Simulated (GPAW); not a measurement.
**A GW run on TlBr (Pm-3m) in GPAW, with inputs changed**

What do changed inputs do to GW on TlBr (Pm-3m)?

Program: GPAW 26.7.0. Level of theory: PBE and many-body steps on it, plane waves. Results are calculated unless marked as measured.

## Step 1: The structure

It takes space group Pm-3m (No. 221, cubic). The conventional cell has a = 3.980 Å, b = 3.980 Å, c = 3.980 Å, α = 90.00°, β = 90.00°, γ = 90.00°. Tl has 8 Br at 3.45 Å nearest. Nearest to Br lie 8 Tl at 3.45 Å. Farther neighbours and most contacts between anions are not listed.

As a file:

```xyz
2
Lattice="3.9800 0.0000 0.0000 0.0000 3.9800 0.0000 0.0000 0.0000 3.9800" Properties=species:S:1:pos:R:3 pbc="T T T"
Tl    0.0000    0.0000    0.0000
Br    1.9900    1.9900    1.9900
```

The cell and positions come from the Crystallography Open Database and are kept as given unless a step says otherwise. Spin-orbit coupling is left out unless a step names it.

## Step 2: Base

This step: GPAW 26.7.0; G0W0 on PBE, plane waves, PAW.

Now the one-shot GW correction: screening in the RPA, then the self-energy of the levels asked for.

Contents of run.py:

```python
import json
import numpy as np
from gpaw.mpi import world
from gpaw.response.g0w0 import G0W0

gw = G0W0('full.gpw',
    filename='gw',
    kpts=[0, 4],
    bands=(8, 12),
    ecut=100,
    nbands=143,
    integrate_gamma='WS',
    ppa=True)
gw.calculate()
res = {mode: {k: v for k, v in r.items() if k != 'sigma_eskwn'}
       for mode, r in gw.all_results.items()}

if world.rank == 0:
    with open('result.json', 'w') as f:
        json.dump(res, f, default=lambda x: x.tolist())
```

On the command line:

```sh
$ mpirun -n 4 gpaw python run.py
```

Numbers of over 12 decimals in the logs are rounded to 6 here.

What it wrote:

```text
Using integrator: PointIntegrator
FrequencyGridDescriptor(from 0.000+0.000j to 0.000+27.211j eV, 2 points)
Nonperiodic BCs:  [False False False]
Using integrator: PointIntegrator
FrequencyGridDescriptor(from 0.000+0.000j to 0.000+27.211j eV, 2 points)
Nonperiodic BCs:  [False False False]
  ___  _ _ _
 |   || | | |
 | | || | | |
 |__ ||_____|
 |___|

BZ k-points: Symmetries present (total): 48

  [... matrices ...]
64 k-points: 4 x 4 x 4 Monkhorst-Pack grid + [1/8,1/8,1/8]
10 k-points in the irreducible part of the Brillouin zone
       k-points in crystal coordinates                weights
   0:     0.00000000    0.00000000    0.00000000          1/64
   1:     0.25000000    0.00000000    0.00000000          6/64
   2:     0.25000000    0.25000000    0.00000000         12/64
   3:     0.25000000    0.25000000    0.25000000          8/64
   4:     0.50000000    0.00000000    0.00000000          3/64
   5:     0.50000000    0.25000000    0.00000000         12/64
   6:     0.50000000    0.25000000    0.25000000         12/64
   7:     0.50000000    0.50000000    0.00000000          3/64
   8:     0.50000000    0.50000000    0.25000000          6/64
   9:     0.50000000    0.50000000    0.50000000          1/64

Distributing spins, k-points and bands (1 x 2 x 4) over 4 processes
Number of blocks: 1

Quasi particle states:
k-points (IBZ indices): [0, 4]
Band range: (8, 12)
  [... matrices ...]
Computational parameters:
Plane wave cut-off: 100 eV
Number of bands: 143
Coulomb cutoff: None
Broadening: 0.1 eV

fxc modes: GW
Kernel: RPA
Using Godby-Needs plasmon-pole approximation:
  Fitting energy: i*E0, E0 = 1.000 Hartree
Summing all q:

Calculating screened Coulomb potential
No Coulomb truncation
FrequencyGridDescriptor(from 0.000+0.000j to 0.000+27.211j eV, 2 points)
Removing empty qpoint cache files...

Calculating chi0 body with:
    Ground state adapter containing:
    Number of spins: 1
    Number of kpoints: 64
    Number of irreducible kpoints: 10
    Number of completely occupied states: 10
    Number of partially occupied states: 10
    Occupied states memory: 1.220703125 M / cpu

    Linear response parametrization:
    q_c: [0.0, 0.0, 0.0]
    Number of frequency points: 2
    Planewave cutoff: 100.0
    Number of bands: 143
    Number of planewaves: 147
    Broadening (eta): 1e-06
    comm.size: 4
    kncomm.size: 4
    blockcomm.size: 1

    Memory estimate of potentially large arrays:
        chi0_wGG: 0.659454 M / cpu
Integrating chi0 body.

Symmetries of q_c:
    Direct symmetries (Uq -> q): 48
    Indirect symmetries (TUq -> q): 0
In total 48 allowed symmetries.

  [... matrices ...]
10 groups of equivalent kpoints. 84.375% reduction.

Integral kind: response function
Integrating chi0 head and wings.

Symmetries of q_c:
    Direct symmetries (Uq -> q): 48
    Indirect symmetries (TUq -> q): 0
In total 48 allowed symmetries.

  [... matrices ...]
10 groups of equivalent kpoints. 84.375% reduction.

Integral kind: response function wings

Calculating chi0 body with:
    Ground state adapter containing:
    Number of spins: 1
    Number of kpoints: 64
    Number of irreducible kpoints: 10
    Number of completely occupied states: 10
    Number of partially occupied states: 10
    Occupied states memory: 1.220703125 M / cpu

[... the further q-points ...]

Results:
f:      Occupation numbers
eps:     KS-eigenvalues [eV]
vxc:     KS vxc [eV]
exx:     Exact exchange [eV]
sigma:   Self-energies [eV]
dsigma:  Self-energy derivatives
Z:       Renormalization factors
qp:      QP-energies [eV]

k-point 0 (0): (0.000, 0.000, 0.000)                GW
band       f     eps     vxc     exx   sigma  dsigma       Z      qp
                                                                   GW
   8   1.000   1.839 -15.021 -18.730   2.575  -0.278   0.782   0.950
   9   1.000   1.839 -15.021 -18.730   2.575  -0.278   0.782   0.950
  10   0.000  10.163  -9.274  -5.135  -4.021  -0.215   0.823  10.261
  11   0.000  10.163  -9.274  -5.135  -4.021  -0.215   0.823  10.261

k-point 1 (4): (0.500, 0.000, 0.000)                GW
band       f     eps     vxc     exx   sigma  dsigma       Z      qp
                                                                   GW
   8   1.000   2.341 -16.115 -19.673   2.512  -0.274   0.785   1.519
   9   1.000   3.171 -16.654 -18.881   1.381  -0.249   0.800   2.494
  10   0.000   4.983 -10.224  -6.880  -3.100  -0.208   0.828   5.184
  11   0.000   8.878 -11.053  -6.604  -3.803  -0.220   0.820   9.408
```

Run time: 24 s. Hardware: 4 MPI ranks of Arm Neoverse V2, shared host; peak memory 1.1 GiB; 96 s of CPU time.

This step gave:

* G0W0 gap on the points computed: 2.690 eV
* least direct G0W0 gap on the computed points: 2.690 eV
* Z at the valence top: 0.8004
* Z at the conduction bottom: 0.8277
* starting gap on the mesh: 1.811 eV
* k of the valence top: 0.5, 0, 0
* k of the conduction bottom: 0.5, 0, 0

The gap on the mesh goes from 1.81 eV to 2.69 eV, a correction of +0.88 eV.

## Step 3: Treatment of q = 0

run.py: that of step 2 with these lines changed.

```diff
@@ -11,3 +11,3 @@
     nbands=143,
-    integrate_gamma='WS',
+    integrate_gamma='1BZ',
     ppa=True)
```

On the command line:

```sh
$ mpirun -n 4 gpaw python run.py
```

What it wrote:

```text
Using integrator: PointIntegrator
FrequencyGridDescriptor(from 0.000+0.000j to 0.000+27.211j eV, 2 points)
Nonperiodic BCs:  [False False False]
Using integrator: PointIntegrator
FrequencyGridDescriptor(from 0.000+0.000j to 0.000+27.211j eV, 2 points)
Nonperiodic BCs:  [False False False]
  ___  _ _ _
 |   || | | |
 | | || | | |
 |__ ||_____|
 |___|

BZ k-points: Symmetries present (total): 48

  [... matrices ...]
64 k-points: 4 x 4 x 4 Monkhorst-Pack grid + [1/8,1/8,1/8]
10 k-points in the irreducible part of the Brillouin zone
       k-points in crystal coordinates                weights
   0:     0.00000000    0.00000000    0.00000000          1/64
   1:     0.25000000    0.00000000    0.00000000          6/64
   2:     0.25000000    0.25000000    0.00000000         12/64
[...]
8:     0.50000000    0.50000000    0.25000000          6/64
   9:     0.50000000    0.50000000    0.50000000          1/64

Distributing spins, k-points and bands (1 x 2 x 4) over 4 processes
Number of blocks: 1

Quasi particle states:
k-points (IBZ indices): [0, 4]
Band range: (8, 12)
  [... matrices ...]
Computational parameters:
Plane wave cut-off: 100 eV
Number of bands: 143
Coulomb cutoff: None
Broadening: 0.1 eV

fxc modes: GW
Kernel: RPA
Using Godby-Needs plasmon-pole approximation:
  Fitting energy: i*E0, E0 = 1.000 Hartree
Summing all q:

Calculating screened Coulomb potential
No Coulomb truncation
FrequencyGridDescriptor(from 0.000+0.000j to 0.000+27.211j eV, 2 points)
Removing empty qpoint cache files...

Calculating chi0 body with:
    Ground state adapter containing:
    Number of spins: 1
    Number of kpoints: 64
    Number of irreducible kpoints: 10
    Number of completely occupied states: 10
    Number of partially occupied states: 10
[...]
q_c: [0.0, 0.0, 0.0]
    Number of frequency points: 2
    Planewave cutoff: 100.0
    Number of bands: 143
    Number of planewaves: 147
    Broadening (eta): 1e-06
    comm.size: 4
    kncomm.size: 4
    blockcomm.size: 1

    Memory estimate of potentially large arrays:
        chi0_wGG: 0.659454 M / cpu
Integrating chi0 body.

Symmetries of q_c:
    Direct symmetries (Uq -> q): 48
    Indirect symmetries (TUq -> q): 0
In total 48 allowed symmetries.

  [... matrices ...]
10 groups of equivalent kpoints. 84.375% reduction.

Integral kind: response function
Integrating chi0 head and wings.

Symmetries of q_c:
    Direct symmetries (Uq -> q): 48
    Indirect symmetries (TUq -> q): 0
In total 48 allowed symmetries.

  [... matrices ...]
10 groups of equivalent kpoints. 84.375% reduction.

Integral kind: response function wings

Calculating chi0 body with:
    Ground state adapter containing:
    Number of spins: 1
    Number of kpoints: 64
    Number of irreducible kpoints: 10
    Number of completely occupied states: 10
    Number of partially occupied states: 10
    Occupied states memory: 1.220703125 M / cpu

[... the further q-points ...]

Results:
f:      Occupation numbers
eps:     KS-eigenvalues [eV]
vxc:     KS vxc [eV]
exx:     Exact exchange [eV]
sigma:   Self-energies [eV]
dsigma:  Self-energy derivatives
Z:       Renormalization factors
qp:      QP-energies [eV]

k-point 0 (0): (0.000, 0.000, 0.000)                GW
band       f     eps     vxc     exx   sigma  dsigma       Z      qp
                                                                   GW
   8   1.000   1.839 -15.021 -18.730   2.559  -0.279   0.782   0.939
   9   1.000   1.839 -15.021 -18.730   2.556  -0.279   0.782   0.937
  10   0.000  10.163  -9.274  -5.135  -4.033  -0.216   0.823  10.250
[...]
k-point 1 (4): (0.500, 0.000, 0.000)                GW
band       f     eps     vxc     exx   sigma  dsigma       Z      qp
                                                                   GW
[...]
10   0.000   4.983 -10.224  -6.880  -3.111  -0.209   0.827   5.175
  11   0.000   8.878 -11.053  -6.604  -3.802  -0.220   0.819   9.408
```

It took 3.1 min on 4 MPI ranks; peak memory 1.2 GiB; 12 min of CPU time.

This step gave:

| Quantity | Value |
| --- | --- |
| G0W0 gap on the points computed | 2.701 eV |
| least direct G0W0 gap on the computed points | 2.701 eV |
| Z at the valence top | 0.7999 |
| Z at the conduction bottom | 0.8274 |
| starting gap on the mesh | 1.811 eV |
| k of the valence top | 0.5, 0, 0 |
| k of the conduction bottom | 0.5, 0, 0 |

Against G0W0 in GPAW (4×4×4 mesh, 143 bands, screening to 100 eV, Godby-Needs plasmon pole), the gap moves by +0.011 eV.

## Step 4: Fewer bands

run.py: that of step 3 with these lines changed.

```diff
@@ -10,4 +10,4 @@
     ecut=100,
-    nbands=143,
-    integrate_gamma='1BZ',
+    nbands=14,
+    integrate_gamma='WS',
     ppa=True)
```

On the command line:

```sh
$ mpirun -n 4 gpaw python run.py
```

What it wrote:

```text
Using integrator: PointIntegrator
FrequencyGridDescriptor(from 0.000+0.000j to 0.000+27.211j eV, 2 points)
Nonperiodic BCs:  [False False False]
Using integrator: PointIntegrator
FrequencyGridDescriptor(from 0.000+0.000j to 0.000+27.211j eV, 2 points)
Nonperiodic BCs:  [False False False]
  ___  _ _ _
 |   || | | |
 | | || | | |
 |__ ||_____|
 |___|

BZ k-points: Symmetries present (total): 48

  [... matrices ...]
64 k-points: 4 x 4 x 4 Monkhorst-Pack grid + [1/8,1/8,1/8]
10 k-points in the irreducible part of the Brillouin zone
       k-points in crystal coordinates                weights
   0:     0.00000000    0.00000000    0.00000000          1/64
   1:     0.25000000    0.00000000    0.00000000          6/64
   2:     0.25000000    0.25000000    0.00000000         12/64
[...]
8:     0.50000000    0.50000000    0.25000000          6/64
   9:     0.50000000    0.50000000    0.50000000          1/64

Distributing spins, k-points and bands (1 x 2 x 4) over 4 processes
Number of blocks: 1

Quasi particle states:
k-points (IBZ indices): [0, 4]
Band range: (8, 12)
  [... matrices ...]
Computational parameters:
Plane wave cut-off: 100 eV
Number of bands: 14
Coulomb cutoff: None
Broadening: 0.1 eV

fxc modes: GW
Kernel: RPA
Using Godby-Needs plasmon-pole approximation:
  Fitting energy: i*E0, E0 = 1.000 Hartree
Summing all q:

Calculating screened Coulomb potential
No Coulomb truncation
FrequencyGridDescriptor(from 0.000+0.000j to 0.000+27.211j eV, 2 points)
Removing empty qpoint cache files...

Calculating chi0 body with:
    Ground state adapter containing:
    Number of spins: 1
    Number of kpoints: 64
    Number of irreducible kpoints: 10
    Number of completely occupied states: 10
    Number of partially occupied states: 10
[...]
q_c: [0.0, 0.0, 0.0]
    Number of frequency points: 2
    Planewave cutoff: 100.0
    Number of bands: 14
    Number of planewaves: 147
    Broadening (eta): 1e-06
    comm.size: 4
    kncomm.size: 4
    blockcomm.size: 1

    Memory estimate of potentially large arrays:
        chi0_wGG: 0.659454 M / cpu
Integrating chi0 body.

Symmetries of q_c:
    Direct symmetries (Uq -> q): 48
    Indirect symmetries (TUq -> q): 0
In total 48 allowed symmetries.

  [... matrices ...]
10 groups of equivalent kpoints. 84.375% reduction.

Integral kind: response function
Integrating chi0 head and wings.

Symmetries of q_c:
    Direct symmetries (Uq -> q): 48
    Indirect symmetries (TUq -> q): 0
In total 48 allowed symmetries.

  [... matrices ...]
10 groups of equivalent kpoints. 84.375% reduction.

Integral kind: response function wings

Calculating chi0 body with:
    Ground state adapter containing:
    Number of spins: 1
    Number of kpoints: 64
    Number of irreducible kpoints: 10
    Number of completely occupied states: 10
    Number of partially occupied states: 10
    Occupied states memory: 1.220703125 M / cpu

[... the further q-points ...]

Results:
f:      Occupation numbers
eps:     KS-eigenvalues [eV]
vxc:     KS vxc [eV]
exx:     Exact exchange [eV]
sigma:   Self-energies [eV]
dsigma:  Self-energy derivatives
Z:       Renormalization factors
qp:      QP-energies [eV]

k-point 0 (0): (0.000, 0.000, 0.000)                GW
band       f     eps     vxc     exx   sigma  dsigma       Z      qp
                                                                   GW
   8   1.000   1.839 -15.021 -18.730   3.718  -0.320   0.758   1.844
   9   1.000   1.839 -15.021 -18.730   3.721  -0.320   0.758   1.847
  10   0.000  10.163  -9.274  -5.135  -1.880  -0.207   0.829  12.035
[...]
k-point 1 (4): (0.500, 0.000, 0.000)                GW
band       f     eps     vxc     exx   sigma  dsigma       Z      qp
                                                                   GW
[...]
10   0.000   4.983 -10.224  -6.880  -1.645  -0.202   0.832   6.396
  11   0.000   8.878 -11.053  -6.604  -1.903  -0.204   0.831  10.993
```

Run time: 7.1 s. Hardware: 4 MPI ranks; peak memory 1 GiB.

Numbers from this step:

```
G0W0 gap on the points computed              : 2.854 eV
least direct G0W0 gap on the computed points : 2.854 eV
Z at the valence top                         : 0.7938
Z at the conduction bottom                   : 0.8321
starting gap on the mesh                     : 1.811 eV
k of the valence top                         : 0.5, 0, 0
k of the conduction bottom                   : 0.5, 0, 0
```

(Continued in part 2 of 2.)

[Paths, hosts, dates, memory and timing lines, banners, echoed tables and standing remarks are left out of the program output.]

[Logs are printed without paths, hosts, clocks, repeated set-up lines and the standing remarks that a program may print on its own settings, such as how far it seeks lower states.]

[Runs of the session that timed out or met a known fault of the program may be left out.]

[Hosts, paths, dates, database ids (printed as entryN), source tags and the programs' standing remarks are cut or masked in the printed files.]
